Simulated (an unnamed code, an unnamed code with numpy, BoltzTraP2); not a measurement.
# What limits the mobility in CsO

Wanted: Fröhlich constants, polaron energies and a first estimate of mobilities in CsO.

Program: the unnamed code. Level of theory: DFT LDA, scalar-relativistic, plane waves, PAW. Results are calculated unless marked as measured.

## 1. Set-up

Symmetry: Immm, No. 71, orthorhombic system. Conventional cell: a = 4.322 Å, b = 6.430 Å, c = 7.517 Å, α = 90.00°, β = 90.00°, γ = 90.00°. Nearest to Cs lie 6 O at 2.97 to 3.08 Å. Nearest to O lie 1 O at 1.54 Å and 6 Cs at 2.97 to 3.08 Å. Farther neighbours and most contacts between anions are not listed.

## 2. The cell as tabulated

The cell keeps its given size, so that the results do not carry the functional's error in volume. The ions relax in it.

Contents of input.yaml:

```yaml
crystal:
  lattice:
    - [-2.161, 3.215, 3.7585]
    - [2.161, -3.215, 3.7585]
    - [2.161, 3.215, -3.7585]
  atoms:
    - { symbol: Cs, position: [0.75, 0.75, 0.0] }
    - { symbol: Cs, position: [0.25, 0.25, 0.0] }
    - { symbol: O, position: [0.62, 0.0, 0.62] }
    - { symbol: O, position: [0.38, 0.0, 0.38] }
kpoints:
  mp_grid: { grid: [8, 8, 8] }
hamiltonian:
  xc: lda
scf:
  occupations: { method: gaussian, width: 0.02 }
output:
  forces: true
  stress: true
  eigenvalues: true
  populations: true
relax:
  adjacent_minimum: "off"
  f_tol: 0.001
  max_steps: 60
```

Started as:

```console
dft run input.yaml --threads 2 --pin off --max-ram 5120MiB --backend cpu --events-out ev --progress --plain --runs-dir out
```

Numbers of over 12 decimals in the logs are rounded to 6 here.

The program printed:

```text
[...]
atoms:
    - { symbol: Cs, position: [0.740862, 0.740862, 0.0] }
    - { symbol: Cs, position: [0.259138, 0.259138, 0.0] }
    - { symbol: O, position: [0.614075, 0, 0.614075] }
    - { symbol: O, position: [0.385925, 0, 0.385925] }
--- Löwdin populations: 4 sites ---
  site symbol       q [e]
     0     Cs      8.1071
     1     Cs      8.1071
     2      O      6.6913
     3      O      6.6913
  spilling = 0.013442 (of n_electrons = 30.000000)
[key lines of the parts left out:]
SCF converged after 4 iterations
Free energy (F): -12119.691663 eV
Fermi energy:    7.291732 eV
P = ⅓ Tr σ = -2.3735 GPa (-23.735 kbar)
```

Wall time 25 s (2 threads of Intel Xeon Platinum 8488C (Sapphire Rapids), shared host); peak memory 0.54 GiB; 50 s of CPU time.

Step by step:

| step | energy less that of the first step (eV) | largest force component (eV/Å) |
| --- | --- | --- |
| 1 | 0.0000 | 1.3189 |
| 2 | -0.0155 | 0.8503 |
| 3 | -0.0655 | 0.5323 |
| 4 | -0.0721 | 0.0263 |
| 5 | -0.0721 | 0.0251 |
| 6 | -0.0721 | 0.0170 |
| 7 | -0.0721 | 0.0008 |
| 8 | -0.0721 | 0.0007 |

Forces are held to the 8 operations that the run works with; a distortion that breaks them can't arise in this run.

The atoms that moved most (Å):

| atom | dx | dy | dz | length |
| --- | --- | --- | --- | --- |
| Cs1 | 0.000 | 0.000 | -0.069 | 0.069 |
| Cs2 | 0.000 | 0.000 | 0.069 | 0.069 |
| O3 | 0.000 | -0.038 | 0.000 | 0.038 |
| O4 | 0.000 | 0.038 | 0.000 | 0.038 |

Numbers from this step:

| Property | Result |
| --- | --- |
| free energy | -12119.6917 eV |
| pressure | -2.373 GPa |
| energy per atom | -3029.9229 eV |
| volume per atom | 26.11 Å³ |
| VBM k | 0, 0, 0 |
| CBM k | 0.125, -0.125, 0.125 |
| gap on the ground-state mesh | 1.507 eV |
| direct gap on the ground-state mesh | 1.556 eV |

The relaxation ends 18 meV an atom lower, with a largest force component of 7.1e-4 eV/Å.

## 3. Curvature at the band edges

Central differences along 13 directions give the curvature at each extremum. Two step lengths are used, which the caption names.

Contents of input.yaml:

```yaml
crystal:
  lattice:
    - [-2.161, 3.215, 3.7585]
    - [2.161, -3.215, 3.7585]
    - [2.161, 3.215, -3.7585]
  atoms:
    - { symbol: Cs, position: [0.7408617847, 0.7408617847, 0.0] }
    - { symbol: Cs, position: [0.2591382153, 0.2591382153, 0.0] }
    - { symbol: O, position: [0.6140747822, 0.0, 0.6140747822] }
    - { symbol: O, position: [0.3859252178, 0.0, 0.3859252178] }
kpoints:
  mp_grid: { grid: [8, 8, 8] }
hamiltonian:
  xc: lda
scf:
  occupations: { method: gaussian, width: 0.01 }
  n_extra_bands: 10
output:
  eigenvalues: true
  eigenstates:
    kpoints:
      - [0.09439281, -0.09439281, 0.09439281]
      - [0.091641339, -0.091641339, 0.097144281]
      - [0.098486275, -0.098486275, 0.098486275]
      - [0.099178281, -0.089607339, 0.089607339]
      - [0.095341743, -0.095341743, 0.099232911]
      - [0.08955271, -0.08955271, 0.093443877]
      - [0.095831065, -0.089063388, 0.092954555]
      - [0.089063388, -0.095831065, 0.099722233]
      [... 257 more points cut here ...]
checkpoint:
  read: start.run
  write: ck
  compress: false
  write_wavefunctions: false
  write_every: 100000
```

The program printed:

```text
[...]
Crystal: 4 atoms, lattice volume = 104.450 Å³
Basis set: ecut = 420 eV, 2017 PW (Γ)
Bands: 25, of which v1, the nominal top of the filled ones, is band 15 counted from 1 (14 counted from 0)
Symmetry: 8 space group operations
[...]
k-points: 95 of 512
[...]
--- Band table (eV; the first three rows and the last of 95) ---
  k-point 0: bands = [... 11 lower, 2.4075, 2.4082, 5.7748, 6.5382, 8.0946, 8.6428, 9.2361, 10.5599, ... 6 higher]
  k-point 1: bands = [... 11 lower, 2.4241, 2.5219, 5.7841, 6.4516, 8.2717, 9.0305, 9.4850, 10.7691, ... 6 higher]
  k-point 2: bands = [... 11 lower, 2.5124, 2.7310, 5.8006, 6.2045, 8.6386, 9.5940, 10.1682, 10.6879, ... 6 higher]
  k-point 94: bands = [... 11 lower, 2.2099, 2.7134, 5.9093, 6.0538, 8.3552, 9.9795, 10.1911, 10.4080, ... 6 higher]
[key lines of the parts left out:]
SCF converged after 3 iterations
Free energy (F): -12119.691663 eV
Fermi energy:    7.291802 eV
```

Elapsed: 10 s, on 2 threads; peak memory 0.63 GiB.

This step gave:

| Property | Result |
| --- | --- |
| gap | 1.492 eV |
| least direct gap at the extrema | 1.556 eV |

Principal masses from central differences at 0.008 and 0.03 1/Å; none where several bands meet, where no mass tensor could be fitted or where the gap at the point is too small for a parabola. Band extrema:

| band | point | k1 | k2 | k3 | valleys in the zone | degeneracy | E - E_VBM (eV) | direct gap there (eV) | m1 (m_e) | m2 (m_e) | m3 (m_e) | DOS mass of one valley (m_e) | conductivity mass (m_e) | non-parabolicity (1/eV) |
| --- | --- | --- | --- | --- | --- | --- | --- | --- | --- | --- | --- | --- | --- | --- |
| conduction | Γ-Y_0 0.22 | 0.0944 | -0.0944 | 0.0944 | 2 | 1 | 1.492 | 1.573 | 0.47 | 0.543 | 0.959 | 0.625 | 0.598 | - |
| conduction | X | -0.5 | -0.5 | -0.5 | 1 | 1 | 1.817 | 2.301 | 0.518 | 0.771 | 1.56 | 0.855 | 0.776 | - |
| conduction | Γ-SIGMA_0 0.80 | 0.2677 | -0.2677 | -0.2677 | 2 | 1 | 2.317 | 2.892 | 1.26 | 1.56 | 6.16 | 2.3 | 1.88 | - |
| valence | Γ | 0 | 0 | 0 | 1 | 1 | 0 | 1.556 | 1.16 | 1.52 | 2.64 | 1.67 | 1.58 | - |
| valence | X | -0.5 | -0.5 | -0.5 | 1 | 1 | -0.4845 | 2.301 | - | - | - | - | - | - |

The refined gap is 1.492 eV, 15 meV under the value on the ground-state mesh, which misses an extremum. Spin–orbit coupling is left out, and with these heavy atoms it can move the edges and change the masses.

## 4. Deformation potentials

Levels of different cells share no zero. Differences between bands need none; single edges are taken against the potential at the nuclei.

This step: DFT LDA, scalar-relativistic, plane waves, PAW (unnamed code with numpy post-processing).

This step gave:

```
modulus for uniform scaling (Voigt)     : 16.8 GPa
conduction volume potential             : -1.616 eV, from the electrostatic potential at the nuclei
valence volume potential                : 0.386 eV, from the electrostatic potential at the nuclei
longitudinal constants                  : 35.6, 27.1, 36.7 GPa, along x, y and z of the run's Cartesian frame, ions relaxed
effective acoustic potentials           : 1.69, 0.84 eV, electrons and holes, as the scattering model takes them: the volume part, with a shear part where a uniaxial potential or b and d were obtained; below cubic symmetry the r.m.s. over the strain directions that were run, each counted once
bulk modulus                            : 15.9 GPa
volume deformation potential of the gap : -2.001 eV, dE_gap/dlnV
pressure coefficient of the gap         : 112 meV/GPa
```

Central differences at +-0.005; hydro per unit volume strain; mean over a degenerate set; potential at the nuclei: smooth potential under a Gaussian of 0.2 Å, mean over atoms; neither reference gives absolute potentials. Deformation, by row:

| strain | band | point | kx (Å⁻¹) | ky (Å⁻¹) | kz (Å⁻¹) | dE/d(strain), from the electrostatic potential at the nuclei (eV) | the same from the deepest semicore band (eV) | lowest branch less the mean (eV) | highest branch less the mean (eV) |
| --- | --- | --- | --- | --- | --- | --- | --- | --- | --- |
| hydro | conduction | Γ-Y_0 0.22 | 0 | -0.184 | 0 | -1.616 | - | - | - |
| hydro | conduction | X | 0 | 0 | -0.836 | 0.455 | - | - | - |
| hydro | valence | Γ | 0 | 0 | 0 | 0.386 | - | - | - |
| xx | conduction | Γ-Y_0 0.22 | 0 | -0.184 | 0 | -1.964 | - | - | - |
| xx | conduction | X | 0 | 0 | -0.836 | -0.384 | - | - | - |
| xx | valence | Γ | 0 | 0 | 0 | 1.354 | - | - | - |
| yy | conduction | Γ-Y_0 0.22 | 0 | -0.184 | 0 | -2.022 | - | - | - |
| yy | conduction | X | 0 | 0 | -0.836 | 2.427 | - | - | - |
| yy | valence | Γ | 0 | 0 | 0 | -0.399 | - | - | - |
| zz | conduction | Γ-Y_0 0.22 | 0 | -0.184 | 0 | -0.811 | - | - | - |
| zz | conduction | X | 0 | 0 | -0.836 | -0.661 | - | - | - |
| zz | valence | Γ | 0 | 0 | 0 | 0.315 | - | - | - |

One per cent more volume, by uniform scaling, moves the gap of 1.49 eV by -20 meV.

## 5. Linear response at Γ

Polar scattering is set by the two dielectric constants and the longitudinal optical modes, which linear response at the zone centre gives.

This step: DFT LDA, scalar-relativistic, plane waves, PAW (unnamed code).

input.yaml, the sections that differ from step 3:

```yaml
scf:
  occupations: { method: fixed }
output:
  eigenvalues: true
phonons:
  method: dfpt
  dielectric: true
  rigid_motions: translations
# crystal, kpoints, hamiltonian: as in step 3
# checkpoint: removed
```

The program printed:

```text
[...]
Crystal: 4 atoms, lattice volume = 104.450 Å³
Basis set: ecut = 420 eV, 2017 PW (Γ), exchange–correlation on 80×80×80 points (8 copies of the dense FFT grid, shifted against one another)
Bands: 19, of which v1, the nominal top of the filled ones, is band 15 counted from 1 (14 counted from 0)
[... 1 set-up line as in the run before ...]
k-points: 260 of 512 (irreducible under 1 space group operation, time reversal used)
[...]
optical modes at Γ + LO–TO along q̂ = [1.0000, 0.0000, 0.0000]:
      ω (cm⁻¹)  modes    IR ((D/Å)²/amu)
[...]
optical modes at Γ + LO–TO along q̂ = [0.0000, 1.0000, 0.0000]:
      ω (cm⁻¹)  modes    IR ((D/Å)²/amu)
[...]
optical modes at Γ + LO–TO along q̂ = [0.0000, 0.0000, 1.0000]:
      ω (cm⁻¹)  modes    IR ((D/Å)²/amu)
[...]
175.64      1             6.8507
        244.71      1             5.5376
        248.28      1             0.0000
        848.60      1             0.0000
[key lines of the parts left out:]
SCF converged after 8 iterations
Free energy (F): -12119.691663 eV
Fermi energy:    6.538212 eV
```

Run time: 4 min. Hardware: 2 threads; peak memory 2.7 GiB.

This step gave:

```
point group : mmm
```

ε∞:

```
3.27 0.00 0.00
0.00 3.29 0.00
0.00 0.00 3.23
```

ε₀ (ions relaxed, fixed cell):

```
7.80 0.00 0.00
0.00 9.52 0.00
0.00 0.00 7.77
```

Born charge (rows field, columns displacement) (e), principal values of the symmetric part by kind of site:

| atom | atoms with these values | low | middle | high | mean |
| --- | --- | --- | --- | --- | --- |
| Cs1 | 2 | 1.23 | 1.31 | 1.46 | 1.33 |
| O3 | 2 | -1.46 | -1.31 | -1.23 | -1.33 |

In full for O3:

```
-1.46  0.00  0.00
 0.00 -1.23  0.00
 0.00  0.00 -1.31
```

Transverse modes. Lines of the infrared spectrum (strongest = 100):

| position (cm⁻¹) | label | IR intensity ((D/A)^2/amu), degenerate modes summed, relative |
| --- | --- | --- |
| 64 | B2g | 0.0 |
| 72 | B3g | 0.0 |
| 90 | Ag | 0.0 |
| 127 | B2u | 71 |
| 148 | B3g | 0.0 |
| 158 | B1u | 81 |
| 176 | B3u | 100 |
| 248 | B1g | 0.0 |
| 849 | Ag | 0.0 |

No LO-TO term; unit eigenvectors of the mass-weighted matrix. The modes at Γ (shares of kinetic energy by element, %):

| mode | frequency (cm⁻¹) | symmetry | Cs % | O % |
| --- | --- | --- | --- | --- |
| 1 | 0.0 | - | 89 | 11 |
| 2 | 0.0 | - | 89 | 11 |
| 3 | 0.0 | - | 89 | 11 |
| 4 | 64.2 | B2g | 100 | 0 |
| 5 | 71.7 | B3g | 100 | 0 |
| 6 | 89.8 | Ag | 100 | 0 |
| 7 | 126.7 | B2u | 11 | 89 |
| 8 | 148.3 | B3g | 0 | 100 |
| 9 | 157.9 | B1u | 11 | 89 |
| 10 | 175.6 | B3u | 11 | 89 |
| 11 | 248.3 | B1g | 0 | 100 |
| 12 | 848.6 | Ag | 0 | 100 |

Displacements in mode 4 (64.2 cm⁻¹), the largest set to 1:
```
Cs1 -1.00  0.00  0.00
Cs2  1.00  0.00  0.00
O3   0.00  0.00  0.00
O4   0.00  0.00  0.00
```

Displacements in mode 12 (848.6 cm⁻¹), the largest set to 1:
```
Cs1  0.00  0.00  0.00
Cs2  0.00  0.00  0.00
O3   0.00  1.00  0.00
O4   0.00 -1.00  0.00
```

The ions raise the dielectric constant from 3.26 to 8.36, as means over the axes. At Γ itself the modes leave out the LO-TO term; with it the longitudinal polar modes lie above their transverse partners.

## 6. Polaron and mobility models

The masses and dielectric data now enter closed formulas: Feynman's polaron for polar coupling.

This step: DFT LDA, scalar-relativistic, plane waves, PAW (unnamed code with numpy post-processing).

Isotropic Froehlich model, one effective LO mode; binding, v, w, mass and radius near 0 K, while the mobility takes v and w at 300 K. Polarons, by row:

| carrier | Froehlich alpha | alpha hw (meV) | Feynman binding energy (meV) | v | w | model mass v²/w² (band masses) | radius (Å) | Hellwarth mobility at 300 K (cm²/Vs) |
| --- | --- | --- | --- | --- | --- | --- | --- | --- |
| electron | 3.13 | 94.7 | 99.7 | 3.41 | 2.48 | 1.89 | 19.4 | 10.4 |
| hole | 5.12 | 155 | 170 | 4.09 | 2.05 | 3.98 | 8.6 | 1.41 |

Polar modes alone. The electron mobility, Hellwarth polaron by temperature:

| temperature (K) | electron mobility, Hellwarth polaron (cm²/Vs) |
| --- | --- |
| 100 | 56.4 |
| 150 | 23 |
| 200 | 15.2 |
| 300 | 10.4 |
| 400 | 8.63 |
| 500 | 7.7 |
| 700 | 6.65 |

Polar modes alone. Table of hole mobility, Hellwarth polaron by temperature:

| temperature (K) | hole mobility, Hellwarth polaron (cm²/Vs) |
| --- | --- |
| 100 | 7.54 |
| 150 | 2.96 |
| 200 | 1.95 |
| 300 | 1.41 |
| 400 | 1.25 |
| 500 | 1.18 |
| 700 | 1.09 |

Formulas: α = (e²/4πε₀ħ)(1/ε∞ − 1/ε₀)√(m/2ħω) with the density-of-states mass of one valley; Feynman's variational v and w at temperature (Ōsaka), with Hellwarth's mobility on the conductivity mass; acoustic rate ∝ D² kT g(E)/C; Brooks–Herring impurities; elastic rates added at each energy, and the polar term solved with its in-scattering on Rode's ladder of energies E ± ħω; hydrogenic level 13.6 eV · m/ε₀² on the conductivity mass.

The models took:

| Property | Result |
| --- | --- |
| masses from | DFT LDA, scalar-relativistic, plane waves, PAW  |
| coupling from | DFT LDA, scalar-relativistic, plane waves, PAW  |
| ε∞ | 3.264  |
| ε static | 8.364  |
| LO energy | 30.24 meV, effective (Hellwarth-Biaggio B) |
| longitudinal modulus | 33.1 GPa |
| potential reference | electrostatic potential at the nuclei  |
| electron DOS mass | 0.625 m_e, one valley and band |
| electron conductivity mass | 0.598 m_e |
| electron valleys or bands | 2  |
| hole DOS mass | 1.67 m_e, one valley and band |
| hole conductivity mass | 1.58 m_e |
| hole valleys or bands | 1  |

## 7. What came out

| Item | Value |
| --- | --- |
| electron polaron | α = 3.13, binding 99.7 meV, Hellwarth mobility (polar modes) 10.4 cm²/Vs at 300 K |
| hole polaron | α = 5.12, binding 170 meV, Hellwarth mobility (polar modes) 1.41 cm²/Vs at 300 K |

**Reading.** Both carriers couple with intermediate strength, and form large polarons of raised mass. No relaxation-time mobility is given for the electron: its polar coupling is too strong for a scattering picture. No relaxation-time mobility is given for the hole: its polar coupling is too strong for a scattering picture. The continuum model cannot tell whether a carrier traps itself on a few atoms, as holes do in many halides and oxides. The pressure coefficient in the table follows from the strain along each axis, since pressure strains this cell unevenly. These are closed-form models on parabolic, isotropic bands, good for trends. They leave out intervalley, optical deformation and piezoelectric scattering, so where polar coupling is weak the mobilities can be several times too high, for holes up to ten times. Semilocal functionals usually give gaps that are too small, and light masses that are too light along with them. Spin–orbit coupling is left out, which can shift and split bands of the heavier elements. The cell is held at the given size, where this functional leaves a pressure of -2.4 GPa; gaps, masses and elastic constants belong to that cell. Heavy hole masses rest on level differences of a few meV, which the changing plane-wave count disturbs at this cutoff; they can be off by a quarter. Below cubic symmetry pressure strains the axes unequally, so the pressure coefficient is built from the potentials along the axes and differs from −a/B.

[Launcher and loader lines and one remark on files are left out of these logs.]

[Logs are printed without paths, hosts, clocks, repeated set-up lines and the standing remarks that a program may print on its own settings, such as how far it seeks lower states.]

[Hosts, paths, dates, database ids (printed as entryN), source tags and the programs' standing remarks are cut or masked in the printed files.]
